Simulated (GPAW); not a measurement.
# Near-edge structure at the Se K edge of MgSe (P6_3mc), part 2 of 3

What does one-electron theory with a core hole give for the Se K edge of MgSe (P6_3mc)?

GPAW 26.7.0; X-ray absorption from dipole matrix elements to empty bands, plane-wave PAW LDA.

So far. Step 2 (The field without a hole): The mesh shows a gap of 2.41 eV, so the hole is first treated in a charged cell, without the excited electron. Step 3 (Spectrum without a core hole, Se atom 1): Main maxima below 30 eV (height): 5.6 eV (1.53), 12.4 eV (1.10), 17.2 eV (1.23) and 23.2 eV (1.09). A K edge sees empty p states on the absorber.

### 5. Spectrum with FCH, Se atom 1

The holes are 7.3 Å apart. In GPAW the data set carries the hole's charge, so charge=0 means a charged cell and charge=-1 a neutral one. The excited electron is left out and a uniform background balances the charge. After the field has converged, empty bands are computed with the density fixed and the dipole matrix elements are summed.

Input file xas.py:

```python
import numpy as np
from ase import Atoms
from ase.parallel import parprint, paropen
from gpaw import GPAW, PW, FermiDirac, Mixer, MixerDif, setup_paths
from gpaw.test import gen
setup_paths.insert(0, '.')
gen('Se', name='fch1s', xcname='LDA', corehole=(1, 0, 1), write_xml=True)
from gpaw.mpi import world
world.barrier()

atoms = Atoms('Se6Mg6',
    cell=[[6.33220082, 3.65589785, 0],
     [6.33220082, -3.65589785, 0],
     [-4.22146721, 0, -6.81671783]],
    scaled_positions=[[0.20777075, 0.54110408, 0.62331224],
     [0.54110408, 0.87443741, 0.62331224],
     [0.87443741, 0.20777075, 0.62331224],
     [0.04110408, 0.70777075, 0.12331224],
     [0.37443741, 0.04110408, 0.12331224],
     [0.70777075, 0.37443741, 0.12331224],
     [0.00056259, 0.33389592, 0.00168776],
     [0.33389592, 0.66722925, 0.00168776],
     [0.66722925, 0.00056259, 0.00168776],
     [0.16722925, 0.83389592, 0.50168776],
     [0.50056259, 0.16722925, 0.50168776],
     [0.83389592, 0.50056259, 0.50168776]],
    pbc=True)
atoms.calc = calc = GPAW(legacy_gpaw=True, mode=PW(430, force_complex_dtype=True), xc='LDA', setups={0: 'fch1s'},
    kpts={'size': (3, 3, 3), 'gamma': True}, occupations=FermiDirac(0.02),
    charge=0, mixer=Mixer(0.1, 5, 50), maxiter=150,
    convergence={'density': 0.0001, 'eigenstates': 1e-6}, txt='scf.txt')
energy = atoms.get_potential_energy() + calc.get_reference_energy()
ef = calc.get_fermi_level()
out = dict(energy=energy, fermi=ef, forces=atoms.get_forces().tolist())
parprint(f'all-electron energy {energy:.4f} eV, Fermi level {ef:.4f} eV')
ev = np.array([[calc.get_eigenvalues(k, s) for k in range(len(calc.get_ibz_k_points()))] for s in range(calc.get_number_of_spins())])
out['homo'], out['lumo'], out['counts'] = ev[ev < ef].max(), ev[ev > ef].min(), sorted(set((ev < ef).sum((0, 2)).tolist()))
out['filled'] = (ev[:, 0] < ef).sum(1).tolist()

from ase.units import Ha
from gpaw.xas import dipole_matrix_elements
nb = int(calc.get_number_of_electrons() / 2) + 190
top, nb = nb, nb + 8 + nb // 12
nscf = calc.fixed_density(kpts={'size': (3, 3, 3), 'gamma': True}, nbands=nb,
    convergence={'bands': top, 'eigenstates': 5e-3}, maxiter=60, txt='nscf.txt')
cell = atoms.cell.array
ops = [cell.T @ U.T @ np.linalg.inv(cell.T) for U in nscf.wfs.kd.symmetry.op_scc]
filled = [48]  # bands filled in the ground state, by spin
E = np.arange(-6, 34, 0.1)
fwhm = np.interp(E, [4, 25], [2.33, 3.5])
Y, X, zero, highest = 0, 0, 1e9, 1e9
for spin in range(nscf.get_number_of_spins()):
    wfs = nscf.wfs
    mine = wfs.bd.get_slice()  # this rank's bands
    A = dipole_matrix_elements(wfs.setups[0])
    eps = np.zeros((wfs.kd.nibzkpts, nb))
    d = np.zeros((3, A.shape[1], wfs.kd.nibzkpts, nb), complex)
    for kpt in wfs.kpt_u:
        if kpt.s == spin and 0 in kpt.P_ani:
            eps[kpt.k, mine] = kpt.eps_n * Ha
            d[:, :, kpt.k, mine] = (kpt.weight * wfs.nspins / 2) ** 0.5 * np.inner(A, kpt.P_ani[0])
    world.sum(eps)
    world.sum(d)
    T = np.einsum('amkn,bmkn->abkn', d, d.conj()).real
    T = sum(np.einsum('ai,ijkn,bj->abkn', R, T, R) for R in ops) / len(ops)
    empty = np.ones_like(eps, bool) & (np.arange(nb) >= filled[spin])
    zero, highest = min(zero, eps[empty].min()), min(highest, eps[:, top - 1].min())
    lines = [(eps, T, empty)] if spin == 0 else lines + [(eps, T, empty)]
for eps, T, empty in lines:
    f = np.einsum('aakn->akn', T).reshape(3, -1)
    x = eps.ravel() - zero
    w = np.interp(x, E, fwhm) / 2.35482
    g = np.exp(-0.5 * ((E[:, None] - x) / w) ** 2) / (w * (2 * np.pi) ** 0.5)
    Y = Y + (f * empty.ravel()) @ g.T
    X = X + (f * ~empty.ravel()) @ g.T
out.update(E=E.round(2).tolist(), xas=Y.tolist(), xes=X.tolist(), zero=zero, valid=highest - zero, nk=len(eps), nb=nb)
for i in range(0, len(E), 10):
    parprint(f'{E[i]:7.2f}', *(f'{v:10.3e}' for v in Y[:, i]))
import json
with paropen('out.json', 'w') as f:
    json.dump(out, f)
```

Run with:

```console
$ OMP_NUM_THREADS=1 mpirun -n 4 gpaw python xas.py
```

Numbers of over 12 decimals in the logs are rounded to 6 here.

Output:

```text
Input parameters:
  convergence: {density: 0.0001,
                eigenstates: 1e-06}
  kpts: {gamma: True,
         size: (3, 3, 3)}
  maxiter: 150
  mixer: {backend: pulay,
          beta: 0.1,
          method: separate,
          nmaxold: 5,
          weight: 50}
  mode: {ecut: 430.0,
         force_complex_dtype: True,
         name: pw}
  occupations: {fixmagmom: False,
                name: fermi-dirac,
                width: 0.02}
  setups: {0: fch1s}

Initialize ...

[... PAW data sets ...]

Reference energy: -415985.239392  # eV

Spin-paired calculation

[... convergence settings ...]
Symmetries present (total): 1
  [... symmetry matrices ...]

27 k-points: 3 x 3 x 3 Monkhorst-Pack grid
14 k-points in the irreducible part of the Brillouin zone
       k-points in crystal coordinates                weights
   0:     0.00000000    0.00000000    0.00000000          1/27
   1:     0.00000000    0.00000000    0.33333333          2/27
   2:     0.00000000    0.33333333   -0.33333333          2/27
   3:     0.00000000    0.33333333    0.00000000          2/27
   4:     0.00000000    0.33333333    0.33333333          2/27
   5:     0.33333333   -0.33333333   -0.33333333          2/27
   6:     0.33333333   -0.33333333    0.00000000          2/27
   7:     0.33333333   -0.33333333    0.33333333          2/27
   8:     0.33333333    0.00000000   -0.33333333          2/27
   9:     0.33333333    0.00000000    0.00000000          2/27
          ...
  13:     0.33333333    0.33333333    0.33333333          2/27

Wave functions: Plane wave expansion
  Cutoff energy: 430.000 eV
  Number of coefficients (min, max): 6374, 6449
  Pulay-stress correction: 0.000000 eV/Ang^3 (de/decut=0.000000)
  Using FFTW library
  Wavefunction extrapolation:
    Improved wavefunction reuse through dual PAW basis

Occupation numbers: Fermi-Dirac:
  width: 0.0200  # eV

Eigensolver
   Davidson(niter=2)

Densities:
  Coarse grid: 35*35*40 grid
  Fine grid: 70*70*80 grid
  Total Charge: 1.000000

Density mixing:
  Method: separate
  Backend: pulay
  Linear mixing parameter: 0.1
  old densities: 5
  Width of damping distribution: 1.1
  Damping of long wavelength oscillations: 50

[... Hamiltonian set-up ...]
Number of atoms: 12
Number of atomic orbitals: 72
Number of bands in calculation: 62
Number of valence electrons: 96
Bands to converge: occupied

... initialized

Initializing position-dependent things.

Density initialized from atomic densities
Creating initial wave functions:
  62 bands from LCAO basis set

               Mg
         Se        Se
        Mg        Mg
            Se
         Mg        Mg
               Se
            Mg
        Se        Se

Atomic positions and initial magnetic moments

Positions:
   0 Se     2.110734   -1.218633   -4.248944    ( 0.0000,  0.0000,  0.0000)
   1 Se     6.332201   -1.218633   -4.248944    ( 0.0000,  0.0000,  0.0000)
   2 Se     4.221467    2.437265   -4.248944    ( 0.0000,  0.0000,  0.0000)
   3 Se     4.221467   -2.437265   -0.840585    ( 0.0000,  0.0000,  0.0000)
   4 Se     2.110734    1.218633   -0.840585    ( 0.0000,  0.0000,  0.0000)
   5 Se     6.332201    1.218633   -0.840585    ( 0.0000,  0.0000,  0.0000)
   6 Mg     2.110734   -1.218633   -0.011505    ( 0.0000,  0.0000,  0.0000)
   7 Mg     6.332201   -1.218633   -0.011505    ( 0.0000,  0.0000,  0.0000)
   8 Mg     4.221467    2.437265   -0.011505    ( 0.0000,  0.0000,  0.0000)
   9 Mg     4.221467   -2.437265   -3.419864    ( 0.0000,  0.0000,  0.0000)
  10 Mg     2.110734    1.218633   -3.419864    ( 0.0000,  0.0000,  0.0000)
  11 Mg     6.332201    1.218633   -3.419864    ( 0.0000,  0.0000,  0.0000)

Unit cell:
           periodic     x           y           z      points  spacing
  1. axis:    yes    6.332201    3.655898    0.000000    35     0.1728
  2. axis:    yes    6.332201   -3.655898    0.000000    35     0.1728
  3. axis:    yes   -4.221467    0.000000   -6.816718    40     0.1704

  Lengths:   7.311796   7.311796   8.018006
  Angles:  117.126781 117.126781  60.000000

Effective grid spacing dv^(1/3) = 0.1861

iter:   1   -67.102311
iter:   2   -66.385355   -1.04  -1.15
iter:   3   -64.930413   -1.06  -1.22
iter:   4   -64.909577   -1.98  -1.56
iter:   5   -64.894478c  -2.41  -1.68
iter:   6   -64.891635c  -2.82  -2.46
iter:   7   -64.885225c  -3.85  -2.52
iter:   8   -64.884959c  -4.50  -2.99
iter:   9   -64.884686c  -4.81  -3.17
iter:  10   -64.884676c  -5.23  -3.60
iter:  11   -64.884673c  -5.95  -3.80
iter:  12   -64.884669c  -6.41c -3.84
iter:  13   -64.884666c  -6.66c -3.92
iter:  14   -64.884663c  -6.59c -4.16c

Converged after 14 iterations.

Dipole moment: (-8.087086, -0.345559, 12.075358) |e|*Ang

Energy contributions relative to reference atoms: (reference = -415985.239392)

Kinetic:        +45.356160
Potential:      -55.495514
External:        +0.000000
XC:             -54.024690
Entropy (-ST):   -0.000000
Local:           -0.720619
SIC:             +0.000000
--------------------------
Free energy:    -64.884663
Extrapolated:   -64.884663

Showing only first 2 kpts
 Kpt  Band  Eigenvalues  Occupancy
  0    46      1.95257    2.00000
  0    47      1.95257    2.00000
  0    48      4.01318    0.00000
  0    49      5.58145    0.00000

  1    46      1.90391    2.00000
  1    47      1.91049    2.00000
  1    48      5.04516    0.00000
[...]
Fermi level: 2.60779

Gap: 2.061 eV
Transition (v -> c):
  (s=0, k=0, n=47, [0.00, 0.00, 0.00]) -> (s=0, k=0, n=48, [0.00, 0.00, 0.00])
No difference between direct/indirect transitions

Forces in eV/Ang:
  0 Se    0.00000    0.00001    0.00199
  1 Se    0.00001   -0.00000   -0.05200
  2 Se   -0.00001    0.00000    0.01256
  3 Se   -0.01495    0.11878    0.02699
  4 Se   -0.09539   -0.07234    0.02698
  5 Se    0.11034   -0.04644    0.02697
  6 Mg    0.00000    0.00000   -0.01563
  7 Mg   -0.00000   -0.00000   -1.13032
  8 Mg    0.00000    0.00000   -0.15048
  9 Mg    0.78861   -0.43672    0.41732
 10 Mg   -0.01610    0.90132    0.41732
 11 Mg   -0.77252   -0.46460    0.41732
Scalar-relativistic atomic LDA calculation for Se (Selenium, Z=34)
Core hole in 1s state (1s occupation: 1.0)
600 radial gridpoints.
|------------------------------------------------|
|------------------------------------------------|
[... the atom generator's iteration count ...]

Energy contributions:
-------------------------
Kinetic:    +1992.176532
XC:           -74.936171
Potential:  -3877.301897
-------------------------
Total:      -1960.061536

state      eigenvalue         ekin         rmax
-----------------------------------------------
1s^1.0 :  -473.814066   594.491378        0.029
2s^2.0 :   -62.777713   119.273514        0.162
2p^6.0 :   -56.419235   117.661311        0.128
3s^2.0 :    -8.945456    28.579454        0.490
3p^6.0 :    -6.765340    26.386029        0.482
3d^10.0:    -2.900021    21.587394        0.429
4s^2.0 :    -1.105925     4.504829        1.414
4p^4.0 :    -0.649487     3.202895        1.619
-----------------------------------------------
(units: Bohr and Hartree)

Generating PAW setup
Kinetic energy of the core from tauc = 1992.701230
Cutoffs:
rc(s)=1.600
rc(p)=1.900
rc(d)=1.600
rc(vbar)=1.440
rc(comp)=1.600
rc(nct)=1.900

Kinetic energy of the core states: 1970.355293
Charge: 1.0
Core electrons: 27.0
Valence electrons: 6.0
Pseudo-core charge: 0.688517
Shape function alpha=3.906
Pseudo-electron charge 7.123653
state    eigenvalue         norm
--------------------------------
4s(2) :    -1.105925     1.147115
*s    :    -0.105925
4p(4) :    -0.649487     1.035227
*p    :     0.350513
*d    :     0.000000
--------------------------------

Diagonalizing with gridspacing h=0.050

state   all-electron     PAW
-------------------------------
4s:      -1.105925    -1.106630
4p:      -0.649487    -0.650084
*d:                   -0.134651
*f:                   -0.017877
-------------------------------
all-electron energy -416050.1241 eV, Fermi level 2.6078 eV
[...]
31.00  6.429e-08  6.428e-08  6.383e-08
  32.00  6.804e-08  6.801e-08  6.887e-08
  33.00  7.230e-08  7.225e-08  7.539e-08
```

Elapsed: 2 min, on 4 MPI ranks of Intel Xeon Platinum 8488C (Sapphire Rapids), shared host; peak memory 0.52 GiB.

The Se K spectrum, Se atom 1, full core hole (charged cell) (energy from the lowest empty level; intensity scaled to a mean of 1 over the first 20 eV; polarised curves are means over the symmetry-equivalent atoms):

```csv
E (eV),isotropic,ε ⊥ c,ε ∥ c
-2.00,0.00,0.00,0.00
-1.25,0.00,0.00,0.00
-0.50,0.02,0.02,0.02
0.25,0.10,0.10,0.10
1.00,0.30,0.30,0.30
1.75,0.64,0.64,0.64
2.50,1.04,1.06,1.01
3.25,1.39,1.44,1.30
4.00,1.60,1.64,1.53
4.75,1.63,1.60,1.68
5.50,1.47,1.41,1.60
6.25,1.22,1.19,1.26
7.00,1.00,1.03,0.93
7.75,0.87,0.90,0.79
8.50,0.78,0.78,0.78
9.25,0.72,0.70,0.77
10.00,0.74,0.72,0.77
10.75,0.83,0.83,0.83
11.50,0.93,0.94,0.91
12.25,0.99,1.00,0.95
13.00,1.01,1.02,0.98
13.75,1.05,1.04,1.05
14.50,1.10,1.08,1.14
15.25,1.16,1.13,1.20
16.00,1.16,1.14,1.19
16.75,1.10,1.10,1.11
17.50,1.02,1.03,1.02
18.25,0.97,0.98,0.94
19.00,0.95,0.97,0.91
19.75,0.95,0.97,0.91
20.50,0.96,0.98,0.93
21.25,0.97,0.99,0.93
22.00,0.96,0.98,0.91
22.75,0.92,0.95,0.87
23.50,0.88,0.90,0.84
24.25,0.83,0.84,0.81
25.00,0.77,0.76,0.79
25.75,0.72,0.70,0.78
26.50,0.68,0.64,0.76
27.25,0.65,0.61,0.73
28.00,0.63,0.60,0.70
28.75,0.63,0.60,0.67
29.50,0.63,0.62,0.65
30.25,0.65,0.65,0.65
31.00,0.68,0.68,0.67
31.75,0.71,0.71,0.71
```

Main maxima below 30 eV (height): 4.4 eV (1.64) and 15.6 eV (1.16). 

### 6. Reference energy of the cell

The cell and mesh change for the next run, so it gets a reference energy of its own.

Input file scf.py:

```python
import numpy as np
from ase import Atoms
from ase.parallel import parprint, paropen
from gpaw import GPAW, PW, FermiDirac, Mixer, MixerDif, setup_paths
from gpaw.test import gen
setup_paths.insert(0, '.')
gen('Se', name='nch1s', xcname='LDA', corehole=(1, 0, 0), write_xml=True)
from gpaw.mpi import world
world.barrier()

atoms = Atoms('Se2Mg2',
    cell=[[4.22146721, 0, 0],
     [2.11073361, 3.65589785, 0],
     [0, 0, 6.81671783]],
    scaled_positions=[[0.66666667, 0.66666667, 0.37668776],
     [0.33333333, 0.33333333, 0.87668776],
     [0.66666667, 0.66666667, 0.99831224],
     [0.33333333, 0.33333333, 0.49831224]],
    pbc=True)
atoms.calc = calc = GPAW(legacy_gpaw=True, mode=PW(430, force_complex_dtype=True), xc='LDA', setups={0: 'nch1s'},
    kpts={'size': (5, 5, 3), 'gamma': True}, occupations=FermiDirac(0.02),
    charge=0, mixer=Mixer(0.1, 5, 50), maxiter=150,
    convergence={'density': 0.0001, 'eigenstates': 1e-6}, txt='scf.txt')
energy = atoms.get_potential_energy() + calc.get_reference_energy()
ef = calc.get_fermi_level()
out = dict(energy=energy, fermi=ef, forces=atoms.get_forces().tolist())
parprint(f'all-electron energy {energy:.4f} eV, Fermi level {ef:.4f} eV')
ev = np.array([[calc.get_eigenvalues(k, s) for k in range(len(calc.get_ibz_k_points()))] for s in range(calc.get_number_of_spins())])
out['homo'], out['lumo'], out['counts'] = ev[ev < ef].max(), ev[ev > ef].min(), sorted(set((ev < ef).sum((0, 2)).tolist()))
out['filled'] = (ev[:, 0] < ef).sum(1).tolist()
import json
with paropen('out.json', 'w') as f:
    json.dump(out, f)
```

Run with:

```console
$ OMP_NUM_THREADS=1 mpirun -n 4 gpaw python scf.py
```

Output:

```text
Input parameters:
  convergence: {density: 0.0001,
                eigenstates: 1e-06}
  kpts: {gamma: True,
         size: (5, 5, 3)}
  maxiter: 150
  mixer: {backend: pulay,
          beta: 0.1,
          method: separate,
          nmaxold: 5,
          weight: 50}
  mode: {ecut: 430.0,
         force_complex_dtype: True,
         name: pw}
  occupations: {fixmagmom: False,
                name: fermi-dirac,
[...]
4s(2) :    -0.642093     1.095786
*s    :     0.357907
4p(4) :    -0.244602     1.027373
*p    :     0.755398
*d    :     0.000000
--------------------------------

Diagonalizing with gridspacing h=0.050

state   all-electron     PAW
-------------------------------
4s:      -0.642093    -0.642657
4p:      -0.244602    -0.244988
*d:                    0.040490
*f:                    0.073581
-------------------------------
all-electron energy -142905.7912 eV, Fermi level 2.4884 eV
[key lines of the parts left out:]
Converged after 12 iterations.
Dipole moment: (-0.000000, -0.000000, 4.128278) |e|*Ang
Free energy:    -16.983940
Fermi level: 2.48836
```

Wall time 10 s (4 MPI ranks); peak memory 0.2 GiB.

### 7. Spectrum with FCH, Se atom 1

A smaller cell brings the holes closer; here they are 4.2 Å apart.

Changed against the first core-hole run: supercell atoms from 12 to 4; the field's mesh follows (3×3×3 to 5×5×3).

xas.py, as its differences from that of step 5:

```diff
@@ -10,21 +10,13 @@
 
-atoms = Atoms('Se6Mg6',
-    cell=[[6.33220082, 3.65589785, 0],
-     [6.33220082, -3.65589785, 0],
-     [-4.22146721, 0, -6.81671783]],
-    scaled_positions=[[0.20777075, 0.54110408, 0.62331224],
-     [0.54110408, 0.87443741, 0.62331224],
-     [0.87443741, 0.20777075, 0.62331224],
-     [0.04110408, 0.70777075, 0.12331224],
-     [0.37443741, 0.04110408, 0.12331224],
-     [0.70777075, 0.37443741, 0.12331224],
-     [0.00056259, 0.33389592, 0.00168776],
-     [0.33389592, 0.66722925, 0.00168776],
-     [0.66722925, 0.00056259, 0.00168776],
-     [0.16722925, 0.83389592, 0.50168776],
-     [0.50056259, 0.16722925, 0.50168776],
-     [0.83389592, 0.50056259, 0.50168776]],
+atoms = Atoms('Se2Mg2',
+    cell=[[4.22146721, 0, 0],
+     [2.11073361, 3.65589785, 0],
+     [0, 0, 6.81671783]],
+    scaled_positions=[[0.66666667, 0.66666667, 0.37668776],
+     [0.33333333, 0.33333333, 0.87668776],
+     [0.66666667, 0.66666667, 0.99831224],
+     [0.33333333, 0.33333333, 0.49831224]],
     pbc=True)
 atoms.calc = calc = GPAW(legacy_gpaw=True, mode=PW(430, force_complex_dtype=True), xc='LDA', setups={0: 'fch1s'},
-    kpts={'size': (3, 3, 3), 'gamma': True}, occupations=FermiDirac(0.02),
+    kpts={'size': (5, 5, 3), 'gamma': True}, occupations=FermiDirac(0.02),
     charge=0, mixer=Mixer(0.1, 5, 50), maxiter=150,
@@ -41,5 +33,5 @@
 from gpaw.xas import dipole_matrix_elements
-nb = int(calc.get_number_of_electrons() / 2) + 190
+nb = int(calc.get_number_of_electrons() / 2) + 66
 top, nb = nb, nb + 8 + nb // 12
-nscf = calc.fixed_density(kpts={'size': (3, 3, 3), 'gamma': True}, nbands=nb,
+nscf = calc.fixed_density(kpts={'size': (5, 5, 3), 'gamma': True}, nbands=nb,
     convergence={'bands': top, 'eigenstates': 5e-3}, maxiter=60, txt='nscf.txt')
@@ -47,3 +39,3 @@
 ops = [cell.T @ U.T @ np.linalg.inv(cell.T) for U in nscf.wfs.kd.symmetry.op_scc]
-filled = [48]  # bands filled in the ground state, by spin
+filled = [16]  # bands filled in the ground state, by spin
 E = np.arange(-6, 34, 0.1)
```

Run with:

```console
$ OMP_NUM_THREADS=1 mpirun -n 4 gpaw python xas.py
```

Output:

```text
Input parameters:
  convergence: {density: 0.0001,
                eigenstates: 1e-06}
  kpts: {gamma: True,
         size: (5, 5, 3)}
  maxiter: 150
  mixer: {backend: pulay,
          beta: 0.1,
          method: separate,
          nmaxold: 5,
          weight: 50}
  mode: {ecut: 430.0,
         force_complex_dtype: True,
         name: pw}
  occupations: {fixmagmom: False,
                name: fermi-dirac,
[...]
*p    :     0.350513
*d    :     0.000000
--------------------------------

Diagonalizing with gridspacing h=0.050

state   all-electron     PAW
-------------------------------
4s:      -1.105925    -1.106630
4p:      -0.649487    -0.650084
*d:                   -0.134651
*f:                   -0.017877
-------------------------------
all-electron energy -130238.6333 eV, Fermi level 3.1250 eV
[...]
32.00  6.512e-08  6.513e-08  6.985e-08
  33.00  6.627e-08  6.627e-08  6.988e-08
[key lines of the parts left out:]
Converged after 14 iterations.
Dipole moment: (0.034463, 0.019897, 3.823015) |e|*Ang
Free energy:    -31.008570
Fermi level: 3.12497
```

Elapsed: 26 s, on 4 MPI ranks; peak memory 0.26 GiB.

These settings depart from the first run's and aren't meant as converged.

Against the first run the r.m.s. difference is 9 %. The highest intensity below 24 eV goes from 4.4 eV (1.64) to 5.4 eV (1.49).

| E (eV) | first run | this run |
| --- | --- | --- |
| -2.0 | 0.00 | 0.00 |
| -0.5 | 0.02 | 0.03 |
| 1.0 | 0.30 | 0.27 |
| 2.5 | 1.04 | 0.93 |
| 4.0 | 1.60 | 1.37 |
| 5.5 | 1.47 | 1.49 |
| 7.0 | 1.00 | 1.17 |
| 8.5 | 0.78 | 0.75 |
| 10.0 | 0.74 | 0.79 |
| 11.5 | 0.93 | 1.02 |
| 13.0 | 1.01 | 0.97 |
| 14.5 | 1.10 | 1.06 |
| 16.0 | 1.16 | 1.28 |
| 17.5 | 1.02 | 1.12 |
| 19.0 | 0.95 | 0.88 |
| 20.5 | 0.96 | 0.98 |
| 22.0 | 0.96 | 1.07 |
| 23.5 | 0.88 | 0.90 |
| 25.0 | 0.77 | 0.76 |
| 26.5 | 0.68 | 0.69 |
| 28.0 | 0.63 | 0.68 |
| 29.5 | 0.63 | 0.69 |
| 31.0 | 0.68 | 0.70 |

(Part 2 of 3 ends here.)

[Banner, clock and machine lines of the logs are left out without a mark of their own.]

[Logs are printed without paths, hosts, clocks, repeated set-up lines and the standing remarks that a program may print on its own settings, such as how far it seeks lower states.]

[Hosts, paths, dates, database ids (printed as entryN), source tags and the programs' standing remarks are cut or masked in the printed files.]

[Lists of maxima count a maximum above −3 eV only where it reaches 4 % of the highest in the window and stands out from its surroundings by 2 % of it (1.5 % where it reaches 55 %); shoulders and weaker maxima are passed over, and of the rest the first, up to two pre-edge ones and the few strongest are named.]
